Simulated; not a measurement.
MnAs, space group P6_3/mmc: magnon branches.

Level of theory: PBEsol; plane-wave spin-polarised DFT, collinear, default PAW files, exchange couplings from one run's states. Settings: cutoff 420 eV, 12×12×8 k-mesh, Fermi-Dirac occupations, smearing width 0.1 eV, search for lower states off, 14×14×8 mesh for the sums, bands up to c45, starting moments 3.1 3.1 0 0 μB. The run is spin-polarised, with a total moment of 6.17 μB a cell. The program's warnings: stability check not made. Functional: PBEsol. The state is ferromagnetic and need not be the lowest. Couplings at constrained moments. The cell is a database entry; whether it is the phase that this substance takes at low temperature was not checked, so the results belong to this structure alone. The program's own search for lower states was off in the run that this rests on.

The database entry behind the starting cell differs from later determinations by our own check (0.1 to 0.3 % short, probably kX units), so it need not match the best structure at ambient conditions.

Adiabatic magnons with no anisotropy gap and no damping. The magnon branches at the labelled points (meV):

| point | branch 1 | branch 2 |
| --- | --- | --- |
| Γ | 0.0 | 117.5 |
| 0.45 of the way | 49.5 | 174.6 |
| M | 69.0 | 197.2 |
| 0.55 of the way | 43.1 | 229.8 |
| K | 16.7 | 252.9 |
| 0.55 of the way | 55.9 | 187.7 |
| Γ | 0.0 | 117.5 |
| 0.45 of the way | 18.2 | 103.6 |
| A | 68.5 | 68.5 |
| 0.45 of the way | 68.7 | 68.7 |
| L | 110.2 | 110.2 |
| 0.55 of the way | 139.7 | 139.7 |
| H | 159.5 | 159.5 |

The magnon branches as a text plot (rows in meV):

```
  247.6 |                ****
  237.1 |               *    *
  226.6 |              *      *
  216.0 |                      **
  205.5 |            **          *
  194.9 |        ****
  184.4 |      **                 *
  173.9 |     *                    *
  163.3 |    *                      *                           *
  152.8 |   *                                                  *
  142.3 |  *                         **                       *
  131.7 |                                                    *
  121.2 |**                            **                   *
  110.6 |                                **              ***
  100.1 |                                  *           **
   89.6 |                                   *         *
   79.0 |                                    **      *
   68.5 |       ******                         ******
   58.0 |      *      *        ****           *
   47.4 |     *        *      *    *         *
   36.9 |    *          *    *              *
   26.3 |   *            *  *       *
   15.8 |  *              **         **   **
    5.3 |**                            ***
         Γ          M      K            Γ     A           L     H
```

Question: Describe the result.

Without anisotropy a common turn of all spins costs nothing, so the lowest branch starts at zero at Γ. It rises as q², as in a ferromagnet. The highest branch reaches 253 meV on this path, at K. No branch goes negative on this path.

The run (SCF, exchange couplings and bands, from a saved state, PBEsol, spin-polarised, MnAs, 4 atoms, k-mesh 12×12×8, cutoff 420 eV) took 42 min on 2 threads of Arm Neoverse V2, shared host. The earlier runs whose files it reads are not counted.

[Logs and program files are shortened in this print: banners, set-up blocks, solver, clock and traceback lines can be left out without a mark of their own.]

[Logs are printed without paths, hosts, clocks, repeated set-up lines and the standing remarks that a program may print on its own settings, such as how far it seeks lower states.]

[Hosts, paths, dates, database ids (printed as entryN), source tags and the programs' standing remarks are cut or masked in the printed files.]

[Where a cell is said to come from a database of computed structures, the database is the Materials Project.]
